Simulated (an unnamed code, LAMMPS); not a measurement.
## Glassy 83P2O5-8BaO-8K2O (mol %) (75 atoms): cost and accuracy of settings

Aim: see how far forces, energy, pressure and gap of glassy 83P2O5-8BaO-8K2O (mol %) (75 atoms) move when the settings change, and what each change costs. A setting counts as converged where the r.m.s. difference of forces stays under 1 % of the r.m.s. force.

Calculated with the unnamed code; Kohn-Sham DFT, PBE, PAW (set soft_2), plane waves.

## Step 1: Starting point

The cell holds 75 atoms: 20 P, 1 Ba, 2 K and 52 O. Its edges and angles: a = 10.265 Å, b = 10.265 Å, c = 10.265 Å, α = 90.0°, β = 90.0°, γ = 90.0°. 75 atoms (20 P, 1 Ba, 2 K, 52 O) placed at random at 2.53 g/cm³, melted at 4000 K for 10 ps at fixed volume with the Morse and Coulomb pair potential with partial charges (Pedone, Malavasi, Menziani, Cormack and Segre, J. Phys. Chem. B 110, 11780 (2006)). Quenched from 4000 K to 300 K at 20 K/ps and fixed volume, held 10 ps at zero pressure.

Limits known from the start: The quench rate of 20 K/ps far exceeds what a furnace or splat quench reaches, so expect more defects and frozen-in strain than in a real sample. The network of bonds at the start is that of the classical potential that made the cell, and needn't be the one that DFT or experiment would give. The Brillouin zone is sampled at Γ only, in a cell whose shortest periodic width is 10 Å. The levels lack spin–orbit coupling, which is large for the heavy elements here.

## Step 2: Making the structure

A classical potential supplies the starting structure, since it reaches far longer times than DFT.

This step: classical MD, Morse and Coulomb pair potential with partial charges (Pedone, Malavasi, Menziani, Cormack and Segre, J. Phys. Chem. B 110, 11780 (2006)) (LAMMPS 22 Jul 2025 - Update 4).

Input file in.lmp:

```
# melt-quench of P20Ba1K2O52
units metal
atom_style charge
boundary p p p
region box block 0 10.3002 0 10.3002 0 10.3002
create_box 4 box
mass 1 30.9738   # P
mass 2 137.3270   # Ba
mass 3 39.0983   # K
mass 4 15.9990   # O
create_atoms 1 random 20 576780 NULL overlap 1.5 maxtry 2000
create_atoms 2 random 1 576787 NULL overlap 1.5 maxtry 2000
create_atoms 3 random 2 576794 NULL overlap 1.5 maxtry 2000
create_atoms 4 random 52 576801 NULL overlap 1.5 maxtry 2000
pair_style hybrid/overlay pedone 5.5 coul/long 8.0
pair_coeff * * coul/long
pair_coeff 1 4 pedone 0.831326 2.585833 1.800790 1   # P-O
pair_coeff 2 4 pedone 0.065011 1.547596 3.393410 5   # Ba-O
pair_coeff 3 4 pedone 0.011612 2.062605 3.305308 5   # K-O
pair_coeff 4 4 pedone 0.042395 1.379316 3.618701 22   # O-O
set type 1 charge 3
set type 2 charge 1.2
set type 3 charge 0.6
set type 4 charge -1.2
kspace_style pppm 1.0e-4
neigh_modify delay 0 every 1 check yes
thermo_style custom step time temp pe press density
thermo_modify norm yes
timestep 0.002
thermo 100
min_style cg
minimize 1e-4 1e-4 200 2000
reset_timestep 0
velocity all create 4000 576781 mom yes dist gaussian
# [... 11 lines left out ...]
fix md all nvt temp 4000 300 0.2
run 92500 post no
unfix md
thermo 1666
fix md all npt temp 300 300 0.2 iso 0 0 2
run 5000 post no
unfix md
write_dump all custom glass.dump id type xs ys zs modify sort id
```

Command:

```sh
lmp -in in.lmp -log none -nocite
```

Numbers of over 12 decimals in the logs are rounded to 6 here.

The log of the run:

```text
LAMMPS (22 Jul 2025 - Update 4)
Created orthogonal box = (0 0 0) to (10.3002 10.3002 10.3002)
Created 20 atoms
Created 1 atoms
Created 2 atoms
Created 52 atoms
PPPM initialization ...
  G vector (1/distance) = 0.38758867
  grid = 12 12 12
  estimated relative force accuracy = 5.9939469e-05
   Step          Time           Temp          PotEng         Press         Density
         0   0              0              6.0528516      1028310.7      2.5329933
       100   0.2            0             -21.346557      34300.772      2.5329933
       101   0.202          0             -21.348113      36410.933      2.5329933
Minimization stats:
  Stopping criterion = energy tolerance
  Energy initial, next-to-last, final =
      6.05285156141686  -21.3465572553377  -21.3481130841323
  Force two-norm initial, final = 426.05822 3.3587661
  Iterations, force evaluations = 101 133
[... 7 lines left out ...]
      1666   3.332          4047.67       -20.924703      70204.889      2.5329933
      2499   4.998          3673.879      -21.075154      1170.4795      2.5329933
      3332   6.664          3768.1618     -21.025049      95142.772      2.5329933
      4165   8.33           3950.9414     -21.111754      67518.48       2.5329933
      4998   9.996          3978.1694     -21.008274      87999.318      2.5329933
[... 2 lines left out ...]
   Step          Time           Temp          PotEng         Press         Density
[... 12 lines left out ...]
   Step          Time           Temp          PotEng         Press         Density
[... 1 line left out ...]
     99960   199.92         336.196       -21.565013      6750.1631      2.5194351
    101626   203.252        267.49573     -21.5684        17887.032      2.5862853
    103292   206.584        290.09476     -21.565054     -14333.145      2.5081471
    103500   207            288.1893      -21.556635      250.6446       2.559253
```

## Step 3: Plane-wave single point

The first run fixes the reference, at a cutoff of 420 eV.

Input file input.yaml:

```yaml
crystal:
  lattice:
    - [10.26485, 0.0, 0.0]
    - [0.0, 10.26485, 0.0]
    - [0.0, 0.0, 10.26485]
  atoms:
    - { symbol: P, position: [0.94714, 0.74086, 0.56353] }
    - { symbol: P, position: [0.69953, 0.16066, 0.76623] }
    - { symbol: P, position: [0.2919, 0.96128, 0.61009] }
    - { symbol: P, position: [0.49632, 0.91135, 0.03265] }
    - { symbol: P, position: [0.69287, 0.62357, 0.66943] }
    - { symbol: P, position: [0.36544, 0.14092, 0.31098] }
    - { symbol: P, position: [0.56378, 0.85567, 0.54885] }
    - { symbol: P, position: [0.1477, 0.65401, 0.94495] }
    - { symbol: P, position: [0.30079, 0.26638, 0.58546] }
    - { symbol: P, position: [0.73679, 0.30834, 0.02925] }
    - { symbol: P, position: [0.95755, 0.0115, 0.69029] }
    - { symbol: P, position: [0.12637, 0.98103, 0.20472] }
    - { symbol: P, position: [0.88153, 0.56414, 0.03524] }
    - { symbol: P, position: [0.19624, 0.69175, 0.24655] }
    - { symbol: P, position: [0.49571, 0.73339, 0.27609] }
    - { symbol: P, position: [0.60658, 0.34886, 0.55701] }
    - { symbol: P, position: [0.43494, 0.34659, 0.09215] }
    - { symbol: P, position: [0.24418, 0.25707, 0.87677] }
    - { symbol: P, position: [0.76915, 0.82244, 0.96501] }
    - { symbol: P, position: [0.17168, 0.95595, 0.89543] }
    - { symbol: Ba, position: [0.96936, 0.346, 0.36501] }
    - { symbol: K, position: [0.78192, 0.04609, 0.32586] }
    - { symbol: K, position: [0.2745, 0.59412, 0.59402] }
    - { symbol: O, position: [0.60425, 0.73196, 0.62845] }
    - { symbol: O, position: [0.18584, 0.66498, 0.09478] }
    - { symbol: O, position: [0.52428, 0.04747, 0.08533] }
    - { symbol: O, position: [0.67502, 0.26888, 0.66424] }
    - { symbol: O, position: [0.58427, 0.62398, 0.25347] }
    - { symbol: O, position: [0.8271, 0.65798, 0.61748] }
    - { symbol: O, position: [0.24529, 0.58073, 0.87073] }
    - { symbol: O, position: [0.13989, 0.79637, 0.91162] }
    - { symbol: O, position: [0.46085, 0.05553, 0.37576] }
    - { symbol: O, position: [0.12982, 0.97849, 0.05123] }
    - { symbol: O, position: [0.2463, 0.92713, 0.74806] }
    - { symbol: O, position: [0.40581, 0.24914, 0.20371] }
    - { symbol: O, position: [0.49764, 0.82247, 0.1541] }
    - { symbol: O, position: [0.45934, 0.31628, 0.57369] }
    - { symbol: O, position: [0.0081, 0.59658, 0.95906] }
    - { symbol: O, position: [0.67801, 0.59331, 0.80968] }
    - { symbol: O, position: [0.11476, 0.30928, 0.91044] }
    - { symbol: O, position: [0.53351, 0.79292, 0.40748] }
    - { symbol: O, position: [0.83537, 0.91998, 0.05284] }
    - { symbol: O, position: [0.36316, 0.90795, 0.97109] }
    - { symbol: O, position: [0.15303, 0.58567, 0.33472] }
    - { symbol: O, position: [0.0536, 0.67715, 0.63296] }
    - { symbol: O, position: [0.58975, 0.07647, 0.78413] }
    - { symbol: O, position: [0.31794, 0.23337, 0.41681] }
    - { symbol: O, position: [0.80275, 0.43988, 0.00307] }
    - { symbol: O, position: [0.91847, 0.74688, 0.41951] }
    - { symbol: O, position: [0.14406, 0.83761, 0.24234] }
    - { symbol: O, position: [0.8005, 0.24177, 0.13881] }
    - { symbol: O, position: [0.34261, 0.72065, 0.28251] }
    - { symbol: O, position: [0.73139, 0.23648, 0.89371] }
    - { symbol: O, position: [0.02005, 0.05165, 0.26561] }
    - { symbol: O, position: [0.66906, 0.95458, 0.53887] }
    - { symbol: O, position: [0.25712, 0.05714, 0.24899] }
    - { symbol: O, position: [0.67168, 0.3343, 0.4275] }
    - { symbol: O, position: [0.61467, 0.85604, 0.95894] }
    - { symbol: O, position: [0.63986, 0.49376, 0.60073] }
    - { symbol: O, position: [0.03357, 0.11069, 0.60957] }
    - { symbol: O, position: [0.3052, 0.10994, 0.61076] }
    - { symbol: O, position: [0.58433, 0.34149, 0.05594] }
    - { symbol: O, position: [0.23284, 0.10754, 0.88895] }
    - { symbol: O, position: [0.3609, 0.2954, 0.97167] }
    - { symbol: O, position: [0.81792, 0.82306, 0.82949] }
    - { symbol: O, position: [0.93452, 0.88459, 0.6154] }
    - { symbol: O, position: [0.20751, 0.91184, 0.50142] }
    - { symbol: O, position: [0.90726, 0.54907, 0.17522] }
    - { symbol: O, position: [0.43055, 0.89973, 0.6007] }
    - { symbol: O, position: [0.29281, 0.28865, 0.7425] }
    - { symbol: O, position: [0.03576, 0.98424, 0.81702] }
    - { symbol: O, position: [0.79798, 0.68632, 0.02039] }
    - { symbol: O, position: [0.37365, 0.47121, 0.13365] }
    - { symbol: O, position: [0.82548, 0.08796, 0.726] }
    - { symbol: O, position: [0.1837, 0.35242, 0.55837] }
kpoints:
  mp_grid: { grid: [1, 1, 1] }
hamiltonian:
  xc: pbe
scf:
  occupations: { method: fermi_dirac, width: 0.025 }
output:
  forces: true
  stress: true
  populations: true
  dos:
    method: { smearing: { sigma: 0.08 } }
    de: 0.1
    projected: { site_lists: { Ba: [Ba], K: [K], O: [O], P: [P] } }
  eigenvalues: true
  write_density: true
  write_potential: true
  volumetric_format: npy
```

Command:

```sh
dft run input.yaml --threads 4 --pin off --max-ram 8192MiB --backend cpu --events-out ev --progress --plain --runs-dir out
```

The log of the run:

```text
Engine: dft, aarch64-unknown-linux-gnu
Pseudopotentials: kind: paw
Pseudopotential: P, paw, valence charge 5, recommended cutoff 420 eV (normal), P.paw
Pseudopotential: Ba, paw, valence charge 10, recommended cutoff 420 eV (normal), Ba.paw
Pseudopotential: K, paw, valence charge 9, recommended cutoff 420 eV (normal), K.paw
Pseudopotential: O, paw, valence charge 6, recommended cutoff 420 eV (normal), O.paw
[... 5 lines on functional and potentials left out ...]
Crystal: 75 atoms, lattice volume = 1081.578 Å³
Basis set: ecut = 420 eV, 21247 PW (Γ), exchange–correlation on 144×144×144 points (8 copies of the dense FFT grid, shifted against one another)
Bands: 295, of which v1, the nominal top of the filled ones, is band 220 counted from 1 (219 counted from 0)
Symmetry: 1 space group operations
Space group: P1 (ITA 1), of the structure as read, at distance tolerance 1.0e-4 Å
k-points: 1
[... 9 lines on functional and potentials left out ...]
Initial density: superposition of atomic densities (neutral atoms: chi_scale 0, normalization atom), corrected by the library's trained network
Initial wavefunctions: pseudopotential atomic-orbital guess
Functional: x = pbe(κ = 0.804, μ = 0.219515), c = pbe(β = 0.066725)
SCF iter   1: F=—  HF=-53654.972778 eV  |F-HF|=—  |Δ(HF+E_count)|=         —  Δρ=5.20e-3  dr2=4.08e-1  ethr=1.77e-3  ⟨swp⟩=8.0  Hψ=1676  notcnv=0  defer=51
preconditioner: auto → Resta (q_TF=auto, 2.348 Å⁻¹)  ε∞=3.1  [insulator: Δε(μ)=2.356 eV  Ē_g=16.163 eV  σ=0.025 eV  W_gap=1.00  n_scr=250 (ndim 8)  ℏωp=23.5 eV  f_vac=0.206  D(μ)=0.00/eV (n_scr^D=0)  ε∞_Penn≈3.1]
SCF iter   2: F=—  HF=-53654.886028 eV  |F-HF|=—  |Δ(HF+E_count)|=   8.68e-2  Δρ=2.77e-3  dr2=9.07e-2  ethr=9.28e-5  ⟨swp⟩=3.0  Hψ=523  notcnv=0  defer=70
SCF iter   3: F=—  HF=-53654.867686 eV  |F-HF|=—  |Δ(HF+E_count)|=   1.83e-2  Δρ=1.18e-3  dr2=3.08e-2  ethr=2.06e-5  ⟨swp⟩=3.0  Hψ=413  notcnv=0  defer=70
SCF iter   4: F=—  HF=-53654.858787 eV  |F-HF|=—  |Δ(HF+E_count)|=   8.90e-3  Δρ=5.22e-4  dr2=3.25e-3  ethr=7.00e-6  ⟨swp⟩=3.0  Hψ=414  notcnv=0  defer=70
SCF iter   5: F=—  HF=-53654.858340 eV  |F-HF|=—  |Δ(HF+E_count)|=   4.47e-4  Δρ=2.94e-4  dr2=8.25e-4  ethr=7.38e-7  ⟨swp⟩=3.0  Hψ=580  notcnv=0  defer=70
SCF iter   6: F=—  HF=-53654.858258 eV  |F-HF|=—  |Δ(HF+E_count)|=   8.20e-5  Δρ=8.93e-5  dr2=6.81e-5  ethr=1.87e-7  ⟨swp⟩=3.0  Hψ=497  notcnv=0  defer=70
SCF iter   7: F=—  HF=-53654.859449 eV  |F-HF|=—  |Δ(HF+E_count)|=   1.19e-3  Δρ=3.61e-5  dr2=1.21e-5  ethr=1.55e-8  ⟨swp⟩=3.0  Hψ=435  notcnv=0  defer=70
SCF iter   8: F=—  HF=-53654.859451 eV  |F-HF|=—  |Δ(HF+E_count)|=   1.79e-6  Δρ=1.26e-5  dr2=1.61e-6  ethr=2.74e-9  ⟨swp⟩=3.0  Hψ=496  notcnv=0  defer=70
SCF iter   9: F=—  HF=-53654.859452 eV  |F-HF|=—  |Δ(HF+E_count)|=   6.74e-7  Δρ=4.43e-6  dr2=2.08e-7  ethr=3.65e-10  ⟨swp⟩=3.0  Hψ=430  notcnv=0  defer=70
SCF iter  10: F=-53654.859452 eV  HF=-53654.859452 eV  |F-HF|=4.90e-8  |Δ(HF+E_count)|=   6.29e-8  Δρ=2.95e-6  dr2=7.99e-8  ethr=2.27e-11  ⟨swp⟩=29.0  Hψ=3452  notcnv=0
SCF 1 converged in 10 iterations: F = -53654.859452 eV  dr2 = 7.99e-8
  greatest PAW one-centre occupation: 0.987 electrons in one spin orbital (limit 2), on the K atom at site 22 (counted from 0), in its partial waves of l = 0
WARN: The input density's exchange-correlation potential varies sharply where the density is thin. Do not read a vacuum level from v_tot or v_xc, or from such a field of the output density. On a cell that repeats whose density bears no net charge and no dipole along the vacuum's axis use v_es (v_loc + v_h of the components); [...]
SCF converged after 10 iterations
Free energy (F): -53654.859452 eV
Harris-Foulkes:  -53654.859452 eV  (|F-HF|=4.90e-8)
Internal energy: -53654.859452 eV  (E = F + TS)
E sigma→0 (E₀):  -53654.859452 eV
Fermi energy:    4.876701 eV
--- Per-component energies (eV) ---
  E_band       = -2629.514515
  E_kinetic    = 11495.906954
  E_local      = -34166.879407  (includes V_loc(G=0)·N_el)
  E_nonlocal   = 3188.898898
  E_hartree    = 12810.390731
  E_xc         = -5538.271863
  E_vxc        = -6620.352653  (∫ρ·V_xc dr)
  E_paw        = -26432.912125  (= ΣΔE_a)
  E_vpaw       = -2148.004594  (= ΣTr[D̂ρ^β])
  E_aug_tail   = 0.132097  (compensation charges beyond the density's cutoff)
  E_ewald      = -15012.124737
  E_smearing   = -0.000000  (= −TS)
  E_closure    = 0.000000  (closes the sum)
  Σ components = -53654.859452   (vs F -53654.859452, Δ=0.00e0)
--- Forces (eV/Å), atoms counted from 1 ---
  atom   1  P      0.08956168    -0.40119470    -3.63978031
  atom   2  P     -0.45592851    -2.35898283     0.73231519
  atom   3  P     -3.73480777    -0.32907090    -1.95305087
  atom   4  P     -0.23316893     6.05838683     1.13935273
  atom   5  P      1.84734824    -2.89021689     4.52561751
  atom   6  P      2.62511836    -0.01454925     0.85963190
  atom   7  P      2.25984927     2.21137738    -2.60431050
  atom   8  P      2.71876880    -0.84397802     0.66865155
  atom   9  P     -0.83993404    -1.43957324    -2.04136294
  atom  10  P     -1.91639311    -1.48297403     0.96023537
  atom  11  P      2.41037318     2.91578361    -1.55090388
  atom  12  P      1.45114747     1.36481044    -1.41192655
  atom  13  P     -0.05823141     1.84935301     3.89132615
  atom  14  P      0.59323557    -0.98141598    -1.06578834
[...]
atom  74  O      0.58530801    -0.17365526     0.20295861
  atom  75  O      0.54504069     0.01146926    -0.44479293
  max |Σ_I F_I| component: 9.04e-5 eV/Å
--- Stress (GPa, compression-positive) ---
        1.612232      -0.962515      -0.529840
       -0.962516       3.752599      -0.227457
       -0.529837      -0.227458       2.372989
  P = ⅓ Tr σ = 2.5793 GPa (25.793 kbar)
--- Band table (eV) ---
  k-point 0: bands = ["-25.0802", "-24.7507", "-24.3671", "-20.8242", [... 279 levels ...], "11.9412", "12.0125", "12.0730", "12.1070", "12.1765", "12.2151", "12.2769", "12.3411", "12.3736", "12.4287", "12.4566", "12.5225"]
--- Löwdin populations: 75 sites ---
  site symbol       q [e]
     0      P      2.8274
     1      P      2.7278
     2      P      2.7852
[...]
74      O      6.8430
  spilling = 0.017781 (of n_electrons = 440.000000)
```

It took 32 s on 4 threads of Arm Neoverse N1, shared host; peak memory 1.3 GiB; 1.9 min of CPU time.

Reading the cycles: dr2 is the Hartree energy of the density residual (eV), the measure of convergence; HF is the Harris–Foulkes estimate of the energy, which meets the free energy F at convergence.

The program notes that the exchange-correlation potential is rough where the density is thin.

Read from the output:

```yaml
free_energy: -53654.8595 eV
free_energy_per_atom: -715.3981 eV/atom
scf_cycles: 10
pressure: 2.579 GPa
r_m_s_force_component: 1.477 eV/Å
longest_force: 6.169 eV/Å
fermi_energy: 4.877 eV
spacing_of_highest_filled_and_lowest_empty_level: 1.73 eV
spilling_of_the_projection: 0.01778
```

The r.m.s. force component of 1.5 eV/Å and the pressure of 2.6 GPa set the scale for the differences below.

## Step 4: Own harder PAW set (930 eV)

The potentials are swapped, which tests an error that a higher cutoff doesn't remove. Both sets freeze the same number of core electrons. Besides, the cutoff goes from 420 to 930 eV.

This step: Kohn-Sham DFT, PBE, PAW (dft set), plane waves (unnamed code).

input.yaml, the sections that differ from step 3:

```yaml
hamiltonian:
  xc: pbe
  pseudopotentials: { kind: paw, source: dft }
output:
  forces: true
  stress: true
  populations: true
  dos:
    method: { smearing: { sigma: 0.1 } }
    de: 0.1
    projected: { site_lists: { Ba: [Ba], K: [K], O: [O], P: [P] } }
  eigenvalues: true
# crystal, kpoints, scf: as in step 3
```

The log of the run:

```text
[...]
Crystal: 75 atoms, lattice volume = 1081.578 Å³
Basis set: ecut = 930 eV, 69791 PW (Γ), exchange–correlation on 240×240×240 points (8 copies of the dense FFT grid, shifted against one another)
Bands: 295, of which v1, the nominal top of the filled ones, is band 220 counted from 1 (219 counted from 0)
Symmetry: 1 space group operations
[...]
k-points: 1
[...]
SCF iter   1: F=—  HF=-53691.624371 eV  |F-HF|=—  |Δ(HF+E_count)|=         —  Δρ=1.21e-1  dr2=1.63e2  ethr=3.10e-3  ⟨swp⟩=10.0  Hψ=1867  notcnv=0  defer=15
[...]
SCF iter  12: F=—  HF=-53639.832449 eV  |F-HF|=—  |Δ(HF+E_count)|=   3.47e-7  Δρ=5.28e-6  dr2=2.67e-7  ethr=3.25e-10  ⟨swp⟩=2.0  Hψ=442  notcnv=0  defer=70
SCF iter  13: F=-53639.832449 eV  HF=-53639.832449 eV  |F-HF|=1.54e-8  |Δ(HF+E_count)|=   4.11e-8  Δρ=1.54e-6  dr2=3.21e-8  ethr=2.27e-11  ⟨swp⟩=20.0  Hψ=2430  notcnv=0
SCF 1 converged in 13 iterations: F = -53639.832449 eV  dr2 = 3.21e-8
[...]
SCF converged after 13 iterations
Free energy (F): -53639.832449 eV
[...]
Internal energy: -53639.832449 eV  (E = F + TS)
E sigma→0 (E₀):  -53639.832449 eV
Fermi energy:    4.856544 eV
[...]
Σ components = -53639.832449   (vs F -53639.832449, Δ=0.00e0)
--- Forces (eV/Å), atoms counted from 1 ---
  atom   1  P      0.08703533    -0.40112621    -3.63205584
  atom   2  P     -0.47855840    -2.37608713     0.73715723
  atom   3  P     -3.74468677    -0.32747784    -1.96667844
  atom   4  P     -0.23429311     6.07793613     1.15050903
[...]
atom  75  O      0.55261490     0.00632272    -0.44466839
  max |Σ_I F_I| component: 4.28e-5 eV/Å
--- Stress (GPa, compression-positive) ---
        1.577019      -0.959233      -0.528328
       -0.959233       3.720982      -0.227317
       -0.528328      -0.227317       2.337974
  P = ⅓ Tr σ = 2.5453 GPa (25.453 kbar)
--- Band table (eV) ---
[...]
--- Löwdin populations: 75 sites ---
  site symbol       q [e]
     0      P      2.8385
     1      P      2.7379
     2      P      2.7965
[...]
74      O      6.8444
  spilling = 0.016681 (of n_electrons = 440.000000)
```

The job ended after 1.7 min (4 threads; peak memory 3.9 GiB; 6.5 min of CPU time).

Keys that differ from the reference: hamiltonian.pseudopotentials.kind = "paw" and hamiltonian.pseudopotentials.source = "dft".

Forces differ from the reference by 9.0 meV/Å r.m.s., 0.61 % of their size; the pressure by -0.034 GPa and the gap by -0.011 eV. It took 1.7 min and 13 cycles; the reference's time can't be set against it, since the two runs asked for unlike analyses.

(Continued in part 2 of 3.)

[Logs are printed without paths, hosts, clocks, repeated set-up lines and the standing remarks that a program may print on its own settings, such as how far it seeks lower states.]

[Hosts, paths, dates, database ids (printed as entryN), source tags and the programs' standing remarks are cut or masked in the printed files.]
